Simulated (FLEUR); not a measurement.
### GdIn: which magnetic order is lowest

Symmetry: Pm-3m, No. 221, cubic system. The conventional cell has a = 3.830 Å, b = 3.830 Å, c = 3.830 Å, α = 90.00°, β = 90.00°, γ = 90.00°. Gd has 8 In at 3.32 Å nearest. Nearest to In lie 8 Gd at 3.32 Å. Farther neighbours are not listed.

* method: PBE with U = 6.7 eV, J = 0.7 eV on Gd f; all-electron FLAPW, Dirac cores, scalar-relativistic bands (and 1 further level or step)
* program: FLEUR MaX-R8.1
* settings of one run: kmax 3.6 1/bohr, gmax 10.8 1/bohr, muffin tin radii Gd: 2.8, In: 2.8 bohr, lmax Gd: [10, 8], In: [10, 8], hist occupations, smearing width 0.05 eV, mixer Anderson, mixing 0.05, max iterations 130, stop 0.0001 me/bohr³, collinear spin, 6×3×6 k-mesh, double counting FLL, mesh matched on, seeded occupations whole cubic f orbitals, Hund's first rule, starting moments 7 -7 0 0 μB
* cost: 5 runs, 7.7 min in all on 4 MPI ranks of Intel Xeon Platinum 8259CL at 2.50GHz (Skylake/Cascade Lake), shared host (the runs of this entry)
* notes: Only 3 starts were tried; other patterns of signs, canted and longer-period orders were not.
* lowest state found: antiferromagnetic (initial antiferro q=(0,1/2,1/2) +-)
* largest site spin moment: 7.23 μB
* next finished state: antiferromagnetic, 9.46 meV a seeded atom higher
* orbital moment on the atom of largest spin, along its spin (spin–orbit run): -0.0314 μB
* spin plus orbital moment: Gd 7.19 μB

The lowest state found is antiferromagnetic, reached from the start antiferro q=(0,1/2,1/2) +-, with moments up to 7.23 μB. The next finished state costs 9.5 meV a seeded atom.

[Hosts, paths, dates, database ids (printed as entryN), source tags and the programs' standing remarks are cut or masked in the printed files.]

[Where a cell is said to come from a database of computed structures, the database is the Materials Project.]
